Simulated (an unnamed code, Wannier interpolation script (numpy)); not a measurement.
# MgRh: Hall response at cheaper and tighter settings, part 2 of 2

Cheaper and tighter settings are run for MgRh. Which results move, and what do they cost?

unnamed code; PBE, plane waves, spinors with spin–orbit coupling; Wannier interpolation.

So far, spin Hall conductivity: step 4 (Berry-phase sums) 125; step 7 (interpolation on dense meshes) 128.

## (9) The Wannier set

Level of this step: PBE plane-wave DFT on spinors with spin-orbit coupling, PAW potentials; Wannier functions (unnamed code).

The Wannier step is made anew for this run.

Trial orbitals: Mg 3s, Mg 3p, Rh 5s, Rh 5p and Rh 4d (26 spinor functions). The windows are counted from the Fermi energy of the run before: outer to 41.1 eV above it, frozen to 4.0 eV.

Input file input.yaml:

```yaml
crystal:
  lattice:
    - [3.0992, 0.0, 0.0]
    - [0.0, 3.0992, 0.0]
    - [0.0, 0.0, 3.0992]
  atoms:
    - { symbol: Mg, position: [0.0, 0.0, 0.0] }
    - { symbol: Rh, position: [0.5, 0.5, 0.5] }
kpoints:
  mp_grid: { grid: [9, 9, 9] }
scf:
  occupations: { method: fermi_dirac, width: 0.05 }
  n_extra_bands: 17
  max_iter: 120
hamiltonian:
  xc: pbe
magnetization:
  noncollinear: true
  spin_orbit: true
checkpoint:
  read: ck
output:
  wannier:
    kmesh: [6, 6, 6]
    projections:
      - { species: Mg, l: s, shell: 3 }
      - { species: Mg, l: p, shell: 3 }
      - { species: Rh, l: s, shell: 5 }
      - { species: Rh, l: p, shell: 5 }
      - { species: Rh, l: d, shell: 4 }
    seedname: w
    disentanglement: { window: [6.79, 55.02], frozen_window: [6.79, 17.91] }
```

Launch:

```
$ dft run input.yaml --threads 2 --pin off --max-ram 5120MiB --backend cpu --events-out ev --progress --plain --runs-dir out
```

Numbers of over 12 decimals in the logs are rounded to 6 here.

The program printed:

```text
[...]
Crystal: 2 atoms, lattice volume = 29.768 Å³
Basis set: ecut = 420 eV, 587 PW (Γ)
Bands: 44, of which v1, the nominal top of the filled ones, is band 27 counted from 1 (26 counted from 0)
Symmetry: 48 space group operations + 48 with time reversal
[...]
k-points: 35 of 729
Projection manifold: j_resolved (fully-relativistic pseudo-atomic orbitals)
[...]
k-point 0: bands = [... 23 lower, 13.6385, 13.6385, 13.6385, 13.8862, 13.8862, 22.0239, 22.0239, 22.3623, ... 13 higher]
  k-point 1: bands = [... 23 lower, 13.4981, 13.5772, 13.5772, 13.8201, 13.8201, 20.8495, 20.8495, 22.4615, ... 13 higher]
  k-point 2: bands = [... 23 lower, 13.1709, 13.2998, 13.2998, 13.8049, 13.8049, 18.7080, 18.7080, 23.2891, ... 13 higher]
  k-point 34: bands = [... 23 lower, 14.4309, 14.4587, 14.4587, 17.5041, 17.5041, 18.5873, 18.5873, 18.8335, ... 13 higher]
[key lines of the parts left out:]
SCF converged after 3 iterations
Magnetization: |M| = 0.0000 μB,  M = (+0.0000, +0.0000, +0.0000) μB
Free energy (F): -8329.418082 eV
Fermi energy:    13.906979 eV
```

The job ended after 33 s (2 threads of Arm Neoverse V1, shared host; peak memory 0.99 GiB).

The run warns that some states missed the solver's threshold; the test on the path below shows whether that reached the model.

The run wrote the overlaps, projections and energies for the next step.

## (10) Berry-phase sums

The script again builds its own model from the overlaps and sums it.

Input file berry.in:

```
seed = w
model = projections
fermi_energy = 13.90704
temperature = 100
threads = 2
electrons = 11
meshes = 24 24 24  54 54 54  84 84 84
reduce_mesh = true
outer_window = 6.79 52.79
frozen_window = 6.79 17.91
subspace_iterations = 15
spread_steps = 150
start = atomic
l_leaves_out = 2 4  # p shells of the metals
broadening = 0.2
bands_file = bands.tsv
path = 0 0 0  0 0.5 0  0.5 0.5 0  0 0 0  0.5 0.5 0.5  0 0.5 0
check_window = 1.5
```

Launch:

```
$ python berry.py berry.in
```

The program printed:

```text
Wannier interpolation of Berry-phase quantities

 bands 78, functions 26, k-points 216 (6 6 6), neighbours 6
 states in the outer window: 50 to 60; frozen: 10 to 14
 subspace: Omega_I = 23.3801 A^2 after 15 iterations; least singular value of the projections 4.64e-02; spread descent 20 steps; share on the trial orbitals 0.9895
 total spread 38.2504 A^2
   n      centre (A)                     spread (A^2)
   1    0.0000    0.0000    0.0000     1.6004
   2    0.0000    0.0000    0.0000     1.6004
   3    0.0000    0.0000    0.0000     1.8077
   4    0.0000    0.0000    0.0000     1.8077
   5    0.0000    0.0000    0.0000     1.8077
   6    0.0000    0.0000    0.0000     1.8077
[...]
sums are averaged over 96 operations of the point group (48 with time reversal)
 Fermi level of the model for 11 electrons at 100 K: 13.9119 eV (+5 meV from the typed one)

 bands on the path within 1.5 eV of the Fermi level: miss against the run's own, r.m.s. 3.6 meV, largest 24 meV (924 levels)
 model ready after 13 s

 anomalous Hall conductivity at the Fermi level (S/cm)
   mesh            T = 0: yz          zx          xy    |  T: yz          zx          xy       seconds   points summed
   24   24   24          0.0         0.0         0.0  |         0.0         0.0         0.0       9.1     13824
   54   54   54          0.0         0.0         0.0  |         0.0         0.0         0.0       5.2      7560
   84   84   84          0.0         0.0         0.0  |         0.0         0.0         0.0      16.9     25920
 mesh 24 24 24: spin Hall z:xy x:yz y:zx     119.6     119.6     119.6; orbital     207.3     207.3     207.3; Nernst   0.000   0.000   0.000
 mesh 54 54 54: spin Hall z:xy x:yz y:zx     112.9     112.9     112.9; orbital     198.5     198.5     198.5; Nernst   0.000   0.000   0.000
 mesh 84 84 84: spin Hall z:xy x:yz y:zx     120.8     120.8     120.8; orbital     205.2     205.2     205.2; Nernst   0.000   0.000   0.000
 largest part removed by the averaging on the shifted mesh 24 24 24 (noise of model and mesh): ahc 0, shc 5, ohc 28

 at the Fermi level, T = 100 K: states below 11.001, density of states 1.001 /eV a cell
[...]
plasma energies xx yy zz (eV):    6.900    6.900    6.900
[...]
spin Hall conductivity ((hbar/e) S/cm); rows current, columns field
   x         0.0        0.0        0.0
             0.0        0.0      120.8
             0.0     -120.8        0.0
   y         0.0        0.0     -120.8
             0.0        0.0        0.0
           120.8        0.0        0.0
   z         0.0      120.8        0.0
          -120.8        0.0        0.0
             0.0        0.0        0.0
 orbital (atom-centred) Hall conductivity ((hbar/e) S/cm); rows current, columns field
   x         0.0        0.0        0.0
             0.0        0.0      205.2
             0.0     -205.2        0.0
   y         0.0        0.0     -205.2
             0.0        0.0        0.0
           205.2        0.0        0.0
   z         0.0      205.2        0.0
          -205.2        0.0        0.0
             0.0        0.0        0.0
[...]
done after 44 s
```

It took 44 s on 2 threads; peak memory 0.65 GiB.

The model follows the run's bands within 1.5 eV of the Fermi energy to 3.6 meV r.m.s. and 24 meV at worst, inside the 50 and 400 meV that were set as limits.

On the meshes from coarse to fine the spin Hall component z:xy at 100 K reads 120, 113 and 121 (hbar/e) S/cm. The last step changes it by about 7 %.

## (11) The runs together

| run | spin Hall conductivity ((hbar/e) S/cm) | miss along the path near the Fermi energy, r.m.s. (eV) | core-minutes |
| --- | --- | --- | --- |
| 420 eV, SCF 6×6×6, Wannier 4×4×4 | 125 | 0.0293 | 2.0 |
| 420 eV, SCF 7×7×7, Wannier 5×5×5 | 128 | 0.0160 | 2.2 |
| 420 eV, SCF 9×9×9, Wannier 6×6×6 | 121 | 0.00364 | 2.9 |

The runs together, line z:xy. Table of spin Hall conductivity, z:xy by shift of the Fermi energy, zero at the neutral filling; values in (hbar/e) S/cm:

| shift of the Fermi energy (eV) | 420 eV, SCF 6×6×6, Wannier 4×4×4 | 420 eV, SCF 7×7×7, Wannier 5×5×5 | 420 eV, SCF 9×9×9, Wannier 6×6×6 |
| --- | --- | --- | --- |
| -1.50 | -459 | -363 | -370 |
| -1.40 | -346 | -318 | -324 |
| -1.30 | -334 | -264 | -282 |
| -1.20 | -71.5 | 153 | 116 |
| -1.10 | 436 | 646 | 615 |
| -1.00 | 798 | 968 | 955 |
| -0.90 | 996 | 1045 | 1079 |
| -0.80 | 708 | 676 | 725 |
| -0.65 | 272 | 300 | 323 |
| -0.55 | 303 | 312 | 327 |
| -0.45 | 385 | 392 | 372 |
| -0.35 | 382 | 293 | 267 |
| -0.25 | 268 | 214 | 206 |
| -0.15 | 185 | 165 | 160 |
| -0.05 | 136 | 137 | 129 |
| 0.00 | 125 | 128 | 121 |
| 0.05 | 116 | 122 | 112 |
| 0.15 | 101 | 110 | 100 |
| 0.25 | 84.2 | 97.9 | 91 |
| 0.35 | 76.8 | 90.9 | 81.3 |
| 0.45 | 67.1 | 90.3 | 72.6 |
| 0.55 | 53.1 | 91.4 | 61.7 |
| 0.65 | 30.1 | 117 | 33.5 |
| 0.80 | 42.3 | 75.6 | 24.4 |
| 0.90 | 29.1 | 10.9 | 5 |
| 1.00 | 19.8 | -9.6 | 0.6 |
| 1.10 | 11.8 | -7.7 | -4.9 |
| 1.20 | 5.3 | -7 | -8.9 |
| 1.30 | -0.3 | -7.5 | -12.1 |
| 1.40 | -6.4 | -9.5 | -15.6 |
| 1.50 | -10.8 | -10.6 | -18.1 |

## (12) Summary of results

| Item | Value |
| --- | --- |
| spin Hall conductivity z:xy, 420 eV, SCF 6×6×6, Wannier 4×4×4 | 125 (hbar/e) S/cm |
| spin Hall conductivity z:xy, 420 eV, SCF 7×7×7, Wannier 5×5×5 | 128 (hbar/e) S/cm |
| spin Hall conductivity z:xy, 420 eV, SCF 9×9×9, Wannier 6×6×6 | 121 (hbar/e) S/cm |

What this shows: From the first to the last of the runs compared the spin Hall conductivity goes from 125 to 121 (hbar/e) S/cm, at 1.5 times the cost; the last two runs differ by about 7, less than the last mesh step of their own sums (7.9), so at the Fermi energy no effect of these settings is shown. The key l_leaves_out is set in some of the runs alone, so the orbital Hall values in their logs rest on different operators. Some of the Wannier steps also ran the program's own minimisation, which adds to their cost and isn't used in the sums. Only the intrinsic part is computed; wherever there are carriers, scattering adds side-jump and skew parts of either sign.

[Logs and program files are shortened in this print: banners, set-up blocks, solver, clock and traceback lines can be left out without a mark of their own.]

[Logs are printed without paths, hosts, clocks, repeated set-up lines and the standing remarks that a program may print on its own settings, such as how far it seeks lower states.]

[Hosts, paths, dates, database ids (printed as entryN), source tags and the programs' standing remarks are cut or masked in the printed files.]

[Where a cell is said to come from a database of computed structures, the database is the Materials Project.]

[Lattice constants of own cells that a recipe calls measured were typed without a cited source.]
